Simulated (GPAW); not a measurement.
Planning a run of GPAW 26.7.0 on KMgF3 (Pm-3m). The input:

```python
import json
import numpy as np
from gpaw.mpi import world
from gpaw.response.g0w0 import G0W0

gw = G0W0('full.gpw',
    filename='gw',
    kpts=[0, 9],
    bands=(18, 22),
    ecut=160.0,
    integrate_gamma='WS',
    ppa=True,
    ecut_extrapolation=True)
gw.calculate()
res = {mode: {k: v for k, v in r.items() if k != 'sigma_eskwn'}
       for mode, r in gw.all_results.items()}

if world.rank == 0:
    with open('result.json', 'w') as f:
        json.dump(res, f, default=lambda x: x.tolist())
```

```sh
mpirun -n 4 gpaw python run.py
```

The stored states that it reads are on a 4×4×4 mesh. It takes space group Pm-3m (No. 221, cubic). Conventional cell: a = 3.986 Å, b = 3.986 Å, c = 3.986 Å, α = 90.00°, β = 90.00°, γ = 90.00°. Nearest to K lie 12 F at 2.82 Å. Mg has 6 F at 1.99 Å nearest. F has 2 Mg at 1.99 Å and 4 K at 2.82 Å nearest. Farther neighbours and most contacts between anions are not listed.

Q: Estimate wall time and host memory on 4 MPI ranks of Arm Neoverse V1, shared host.

It took 5.2 min; on shared hardware allow 2.6 min to 10 min. Peak host memory was 1.6 GiB.

The screening grows as filled bands × empty bands × pairs of k points, times the square of the screening basis for the matrix.

[Paths, hosts, dates, memory and timing lines, banners, echoed tables and standing remarks are left out of the program output.]

[Logs are printed without paths, hosts, clocks, repeated set-up lines and the standing remarks that a program may print on its own settings, such as how far it seeks lower states.]

[Runs of the session that timed out or met a known fault of the program may be left out.]

[Hosts, paths, dates, database ids (printed as entryN), source tags and the programs' standing remarks are cut or masked in the printed files.]
